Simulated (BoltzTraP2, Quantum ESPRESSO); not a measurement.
# Carriers in NiO2, part 2 of 7

Aim: where do the bands of NiO2 have their extrema, how heavy are electrons and holes, and what Seebeck coefficient follows?

Quantum ESPRESSO 7.5; DFT PBEsol, scalar-relativistic, plane waves, PseudoDojo norm-conserving pseudopotentials.

So far, gap on the ground-state mesh (eV): step 2 (a first look on a coarse mesh) 0.935.

### 3. Relaxing the structure

Band edges move by tens of meV for each per cent of volume, so cell and ions are relaxed before anything is read from the bands.

The input, relax.in:

```
 &control
    calculation='vc-relax',
    prefix='x',
    outdir='./tmp',
    pseudo_dir='./pseudo',
    tprnfor=.true.,
    tstress=.true.,
    forc_conv_thr=2.0d-05,
    etot_conv_thr=1.0d-07,
    nstep=40,
 /
 &system
    ibrav=0,
    nat=3,
    ntyp=2,
    ecutwfc=98.0,
    occupations='fixed',
    nbnd=17,
 /
 &electrons
    conv_thr=1.0d-11,
    mixing_beta=0.7,
    electron_maxstep=100,
 /
 &ions
 /
 &cell
    press_conv_thr=0.1,
 /
ATOMIC_SPECIES
 Ni     58.6934  Ni.upf
 O      15.9990  O.upf
CELL_PARAMETERS angstrom
     2.798781865    0.000000000    0.000000000
    -1.399390933    2.423816195    0.000000000
     0.000000000    0.000000000    4.618273000
ATOMIC_POSITIONS crystal
 Ni     0.000000000   0.000000000   0.500000000
 O      0.666666667   0.333333333   0.706039000
 O      0.333333333   0.666666667   0.293961000
K_POINTS automatic
 12 12 6 0 0 0
```

Started as:

```sh
$ OMP_NUM_THREADS=1 mpirun -n 4 pw.x -nk 4 -in relax.in > relax.out
```

The program printed:

```text
[banner, memory and clock lines left out]
Program PWSCF v.7.5

     Message from routine setup:
     using ibrav=0 with symmetry is DISCOURAGED, use correct ibrav instead

     G-vector sticks info

     bravais-lattice index     =            0
     lattice parameter (alat)  =       5.2889  a.u.
     unit-cell volume          =     211.4194 (a.u.)^3
     number of atoms/cell      =            3
     number of atomic types    =            2
     number of electrons       =        30.00
     number of Kohn-Sham states=           17
     kinetic-energy cutoff     =      98.0000  Ry
     charge density cutoff     =     392.0000  Ry
     scf convergence threshold =      1.0E-11
     mixing beta               =       0.7000
     number of iterations used =            8  plain     mixing
     energy convergence thresh.=      1.0E-07
     force convergence thresh. =      2.0E-05
     press convergence thresh. =      1.0E-01
     Exchange-correlation= PBESOL
                           (   1   4  10   8   0   0   0)
     nstep                     =           40

     celldm(1)=   5.288931  celldm(2)=   0.000000  celldm(3)=   0.000000
     celldm(4)=   0.000000  celldm(5)=   0.000000  celldm(6)=   0.000000

     crystal axes: (cart. coord. in units of alat)
               a(1) = (   1.000000   0.000000   0.000000 )
               a(2) = (  -0.500000   0.866025   0.000000 )
               a(3) = (   0.000000   0.000000   1.650101 )

     reciprocal axes: (cart. coord. in units 2 pi/alat)
               b(1) = (  1.000000  0.577350 -0.000000 )
               b(2) = (  0.000000  1.154701  0.000000 )
               b(3) = (  0.000000 -0.000000  0.606023 )

     PseudoPot. # 1 for Ni read from file:
     ./pseudo/Ni.upf
     Pseudo is Norm-conserving + core correction, Zval = 18.0
     Using radial grid of 1356 points,  6 beta functions with:
                l(1) =   0
                l(2) =   0
                l(3) =   1
                l(4) =   1
                l(5) =   2
                l(6) =   2

     PseudoPot. # 2 for O  read from file:
     ./pseudo/O.upf
     Pseudo is Norm-conserving + core correction, Zval =  6.0
     Using radial grid of  936 points,  5 beta functions with:
                l(1) =   0
                l(2) =   0
                l(3) =   1
                l(4) =   1
                l(5) =   2

     atomic species   valence    mass     pseudopotential
     Ni               18.00    58.69340     Ni( 1.00)
     O                 6.00    15.99900     O ( 1.00)

     12 Sym. Ops., with inversion, found

   Cartesian axes

     site n.     atom                  positions (alat units)
         1        Ni     tau(   1) = (   0.0000000   0.0000000   0.8250505  )
         2        O      tau(   2) = (   0.5000000   0.2886751   1.1650357  )
         3        O      tau(   3) = (  -0.0000000   0.5773503   0.4850654  )

     number of k points=   100

     Number of k-points >= 100: set verbosity='high' to print them.

     Dense  grid:    27619 G-vectors     FFT dimensions: (  36,  36,  60)

     Initial potential from superposition of free atoms

     starting charge      29.9998, renormalised to      30.0000
     Starting wfcs are   18 randomized atomic wfcs

     per-process dynamical memory:    46.2 Mb

     Self-consistent Calculation

     iteration #  1     ecut=    98.00 Ry     beta= 0.70
     Davidson diagonalization with overlap
     ethr =  1.00E-02,  avg # of iterations =  2.0

     total energy              =    -400.61025032 Ry
     estimated scf accuracy    <       0.75264679 Ry

     iteration #  2     ecut=    98.00 Ry     beta= 0.70
     Davidson diagonalization with overlap
     ethr =  2.51E-03,  avg # of iterations =  2.0

     total energy              =    -400.42194512 Ry
     estimated scf accuracy    <       6.40855719 Ry

     iteration #  3     ecut=    98.00 Ry     beta= 0.70
     Davidson diagonalization with overlap
     ethr =  2.51E-03,  avg # of iterations =  2.0

     total energy              =    -401.07090677 Ry
     estimated scf accuracy    <       0.02451797 Ry

     iteration #  4     ecut=    98.00 Ry     beta= 0.70
     Davidson diagonalization with overlap
     ethr =  8.17E-05,  avg # of iterations =  2.0

     total energy              =    -401.07787623 Ry
     estimated scf accuracy    <       0.00177701 Ry

     iteration #  5     ecut=    98.00 Ry     beta= 0.70
     Davidson diagonalization with overlap
     ethr =  5.92E-06,  avg # of iterations =  1.3

     total energy              =    -401.07787834 Ry
     estimated scf accuracy    <       0.00033134 Ry

     iteration #  6     ecut=    98.00 Ry     beta= 0.70
     Davidson diagonalization with overlap
     ethr =  1.10E-06,  avg # of iterations =  1.4

     total energy              =    -401.07791975 Ry
     estimated scf accuracy    <       0.00000393 Ry

     iteration #  7     ecut=    98.00 Ry     beta= 0.70
     Davidson diagonalization with overlap
     ethr =  1.31E-08,  avg # of iterations =  2.9

     total energy              =    -401.07792146 Ry
     estimated scf accuracy    <       0.00000134 Ry

     iteration #  8     ecut=    98.00 Ry     beta= 0.70
     Davidson diagonalization with overlap
     ethr =  4.48E-09,  avg # of iterations =  1.9

     total energy              =    -401.07792134 Ry
     estimated scf accuracy    <       0.00000051 Ry

     iteration #  9     ecut=    98.00 Ry     beta= 0.70
     Davidson diagonalization with overlap
     ethr =  1.69E-09,  avg # of iterations =  2.0

     total energy              =    -401.07792144 Ry
     estimated scf accuracy    <          6.9E-09 Ry

     iteration # 10     ecut=    98.00 Ry     beta= 0.70
     Davidson diagonalization with overlap
     ethr =  2.31E-11,  avg # of iterations =  2.0

     total energy              =    -401.07792144 Ry
     estimated scf accuracy    <          2.4E-09 Ry

     iteration # 11     ecut=    98.00 Ry     beta= 0.70
     Davidson diagonalization with overlap
     ethr =  8.07E-12,  avg # of iterations =  1.0

     total energy              =    -401.07792144 Ry
     estimated scf accuracy    <          5.4E-11 Ry

     iteration # 12     ecut=    98.00 Ry     beta= 0.70
     Davidson diagonalization with overlap
     ethr =  1.81E-13,  avg # of iterations =  2.0

     End of self-consistent calculation

     Number of k-points >= 100: set verbosity='high' to print the bands.

     highest occupied, lowest unoccupied level (ev):     7.4125    8.2492

!    total energy              =    -401.07792144 Ry
     estimated scf accuracy    <          7.7E-12 Ry

     The total energy is the sum of the following terms:
[...]
Computing stress (Cartesian axis) and pressure

          total   stress  (Ry/bohr**3)                   (kbar)     P=       -0.02
  -0.00000013  -0.00000000  -0.00000000           -0.02       -0.00       -0.00
  -0.00000000  -0.00000013  -0.00000000           -0.00       -0.02       -0.00
  -0.00000000  -0.00000000  -0.00000010           -0.00       -0.00       -0.02

     Energy error            =      5.3E-09 Ry
     Gradient error          =      3.3E-06 Ry/Bohr
     Cell gradient error     =      1.9E-02 kbar

     bfgs converged in  16 scf cycles and  15 bfgs steps
     (criteria: energy <  1.0E-07 Ry, force <  2.0E-05 Ry/Bohr, cell <  1.0E-01 kbar)

     End of BFGS Geometry Optimization

     Final enthalpy           =    -401.0791564944 Ry

     File ./tmp/x.bfgs deleted, as requested
Begin final coordinates
     new unit-cell volume =    216.58688 a.u.^3 (    32.09486 Ang^3 )
     density =      4.69223 g/cm^3

CELL_PARAMETERS (angstrom)
   2.785240992  -0.000000000  -0.000000000
  -1.392620497   2.412089455  -0.000000000
   0.000000000   0.000000000   4.777265325

ATOMIC_POSITIONS (crystal)
Ni              -0.0000000000       -0.0000000000        0.5000000000
O                0.6666666670        0.3333333330        0.6948331002
O                0.3333333330        0.6666666670        0.3051668998
End final coordinates

     Writing config-only to output data dir ./tmp/x.save/ :
     XML data file

     Final scf calculation at the relaxed structure.
     The G-vectors are recalculated for the final unit cell
     Results may differ from those at the preceding step.

     G-vector sticks info

     bravais-lattice index     =            0
     lattice parameter (alat)  =       5.2889  a.u.
     unit-cell volume          =     216.5869 (a.u.)^3
     number of atoms/cell      =            3
     number of atomic types    =            2
     number of electrons       =        30.00
     number of Kohn-Sham states=           17
     kinetic-energy cutoff     =      98.0000  Ry
     charge density cutoff     =     392.0000  Ry
     scf convergence threshold =      1.0E-13
     mixing beta               =       0.7000
     number of iterations used =            8  plain     mixing
     press convergence thresh. =      1.0E-01
     Exchange-correlation= PBESOL
                           (   1   4  10   8   0   0   0)

     celldm(1)=   5.288931  celldm(2)=   0.000000  celldm(3)=   0.000000
     celldm(4)=   0.000000  celldm(5)=   0.000000  celldm(6)=   0.000000

     crystal axes: (cart. coord. in units of alat)
               a(1) = (   0.995162  -0.000000  -0.000000 )
               a(2) = (  -0.497581   0.861835  -0.000000 )
               a(3) = (   0.000000   0.000000   1.706909 )

     reciprocal axes: (cart. coord. in units 2 pi/alat)
               b(1) = (  1.004862  0.580157 -0.000000 )
               b(2) = (  0.000000  1.160314 -0.000000 )
               b(3) = (  0.000000  0.000000  0.585854 )

     PseudoPot. # 1 for Ni read from file:
     ./pseudo/Ni.upf
     Pseudo is Norm-conserving + core correction, Zval = 18.0
     Using radial grid of 1356 points,  6 beta functions with:
                l(1) =   0
                l(2) =   0
                l(3) =   1
                l(4) =   1
                l(5) =   2
                l(6) =   2

     PseudoPot. # 2 for O  read from file:
     ./pseudo/O.upf
     Pseudo is Norm-conserving + core correction, Zval =  6.0
     Using radial grid of  936 points,  5 beta functions with:
                l(1) =   0
                l(2) =   0
                l(3) =   1
                l(4) =   1
                l(5) =   2

     atomic species   valence    mass     pseudopotential
     Ni               18.00    58.69340     Ni( 1.00)
     O                 6.00    15.99900     O ( 1.00)

     12 Sym. Ops., with inversion, found

   Cartesian axes

     site n.     atom                  positions (alat units)
         1        Ni     tau(   1) = (   0.0000000   0.0000000   0.8534544  )
         2        O      tau(   2) = (   0.4975809   0.2872785   1.1860167  )
         3        O      tau(   3) = (  -0.0000000   0.5745570   0.5208921  )

     number of k points=   100

     Number of k-points >= 100: set verbosity='high' to print them.

     Dense  grid:    28413 G-vectors     FFT dimensions: (  36,  36,  60)

     Initial potential from superposition of free atoms

     starting charge      29.9998, renormalised to      30.0000
     Starting wfcs are   18 randomized atomic wfcs

     per-process dynamical memory:    46.6 Mb

     Self-consistent Calculation

[...]
total energy              =    -401.07914311 Ry
[...]
iteration #  6     ecut=    98.00 Ry     beta= 0.70
     Davidson diagonalization with overlap
     ethr =  7.84E-07,  avg # of iterations =  2.0

     total energy              =    -401.07918198 Ry
     estimated scf accuracy    <       0.00000761 Ry

     iteration #  7     ecut=    98.00 Ry     beta= 0.70
     Davidson diagonalization with overlap
     ethr =  2.54E-08,  avg # of iterations =  1.8

     total energy              =    -401.07918263 Ry
     estimated scf accuracy    <       0.00000056 Ry

     iteration #  8     ecut=    98.00 Ry     beta= 0.70
     Davidson diagonalization with overlap
     ethr =  1.88E-09,  avg # of iterations =  2.0

     total energy              =    -401.07918269 Ry
     estimated scf accuracy    <       0.00000002 Ry

     iteration #  9     ecut=    98.00 Ry     beta= 0.70
     Davidson diagonalization with overlap
     ethr =  7.49E-11,  avg # of iterations =  2.2

     total energy              =    -401.07918269 Ry
     estimated scf accuracy    <       0.00000001 Ry

     iteration # 10     ecut=    98.00 Ry     beta= 0.70
     Davidson diagonalization with overlap
     ethr =  3.36E-11,  avg # of iterations =  1.0

     total energy              =    -401.07918270 Ry
     estimated scf accuracy    <          2.5E-10 Ry

     iteration # 11     ecut=    98.00 Ry     beta= 0.70
     Davidson diagonalization with overlap
     ethr =  8.38E-13,  avg # of iterations =  2.0

     total energy              =    -401.07918270 Ry
     estimated scf accuracy    <          7.4E-12 Ry

     iteration # 12     ecut=    98.00 Ry     beta= 0.70
     Davidson diagonalization with overlap
     ethr =  1.00E-13,  avg # of iterations =  1.1

     total energy              =    -401.07918270 Ry
     estimated scf accuracy    <          1.3E-12 Ry

     iteration # 13     ecut=    98.00 Ry     beta= 0.70
     Davidson diagonalization with overlap
     ethr =  1.00E-13,  avg # of iterations =  1.0

     End of self-consistent calculation

     Number of k-points >= 100: set verbosity='high' to print the bands.

     highest occupied, lowest unoccupied level (ev):     7.0507    7.9826

!    total energy              =    -401.07918270 Ry
     estimated scf accuracy    <          7.9E-14 Ry

     The total energy is the sum of the following terms:
     one-electron contribution =    -345.33437078 Ry
     hartree contribution      =     184.94999284 Ry
     xc contribution           =     -58.60219414 Ry
     ewald contribution        =    -182.09261061 Ry

     convergence has been achieved in  13 iterations

     Forces acting on atoms (cartesian axes, Ry/au):

     atom    1 type  1   force =    -0.00000000   -0.00000000    0.00000000
     atom    2 type  2   force =    -0.00000000   -0.00000000   -0.00000568
     atom    3 type  2   force =     0.00000000    0.00000000    0.00000568

     Total force =     0.000008     Total SCF correction =     0.000000

     Computing stress (Cartesian axis) and pressure

          total   stress  (Ry/bohr**3)                   (kbar)     P=        0.46
   0.00000098   0.00000000   0.00000000            0.14        0.00        0.00
   0.00000000   0.00000098   0.00000000            0.00        0.14        0.00
   0.00000000   0.00000000   0.00000751            0.00        0.00        1.10

     XML data file, charge density, pseudopotentials, collected wavefunctions
```

The job ended after 4.7 min (4 MPI ranks of Arm Neoverse V2, shared host; peak memory 0.09 GiB; 19 min of CPU time).

Relaxation path:

```
step  energy less that of the first step (eV)  largest force (eV/Å)  volume (Å³)
   1                                   0.0000                0.5061        31.33
   2                                  -0.0133                0.0208        30.56
   3                                  -0.0145                0.0618        30.75
   4                                  -0.0147                0.0515        30.80
   5                                  -0.0149                0.0263        30.85
   6                                  -0.0150                0.0070        30.89
   7                                  -0.0151                0.0072        30.95
   8                                  -0.0152                0.0185        31.03
   9                                  -0.0155                0.0282        31.14
  10                                  -0.0158                0.0362        31.30
  11                                  -0.0162                0.0412        31.53
  12                                  -0.0166                0.0396        31.87
  13                                  -0.0168                0.0240        32.13
  14                                  -0.0168                0.0098        32.13
  15                                  -0.0168                0.0001        32.10
  16                                  -0.0168                0.0001        32.09
  17                                  -0.0172                0.0001        32.09
```

```
conventional cell, symmetrised  before  after  change
                         a (Å)   2.799  2.785  -0.5 %
                         b (Å)   2.799  2.785  -0.5 %
                         c (Å)   4.618  4.777  +3.4 %
              volume (Å³/atom)   10.44  10.70  +2.4 %
```

The atoms that moved most (Å, as changes of fractional coordinates times the final cell):

```
atom     dx     dy      dz  length
  O3  0.000  0.000   0.054   0.054
  O2  0.000  0.000  -0.054   0.054
```

The relaxed structure:

```cif
data_structure
_symmetry_space_group_name_H-M 'P 1'
_symmetry_Int_Tables_number 1
_cell_length_a 2.7852
_cell_length_b 2.7852
_cell_length_c 4.7773
_cell_angle_alpha 90.000
_cell_angle_beta 90.000
_cell_angle_gamma 120.000
_cell_volume 32.09
loop_
_atom_site_label
_atom_site_type_symbol
_atom_site_fract_x
_atom_site_fract_y
_atom_site_fract_z
_atom_site_occupancy
Ni1 Ni 0.00000 0.00000 0.50000 1
O2 O 0.66667 0.33333 0.69483 1
O3 O 0.33333 0.66667 0.30517 1
```

Numbers from this step:

```
free energy                  : -5456.9603 eV
energy per atom              : -1818.9868 eV
volume per atom              : 10.70 Å³
pressure                     : 0.04600 GPa
gap on the ground-state mesh : 0.9319 eV
```

The relaxation ends with a largest force of 1.5e-4 eV/Å.

(Part 2 of 7 ends here.)

[Launcher and loader lines and one remark on files are left out of these logs.]

[Logs are printed without paths, hosts, clocks, repeated set-up lines and the standing remarks that a program may print on its own settings, such as how far it seeks lower states.]

[Hosts, paths, dates, database ids (printed as entryN), source tags and the programs' standing remarks are cut or masked in the printed files.]
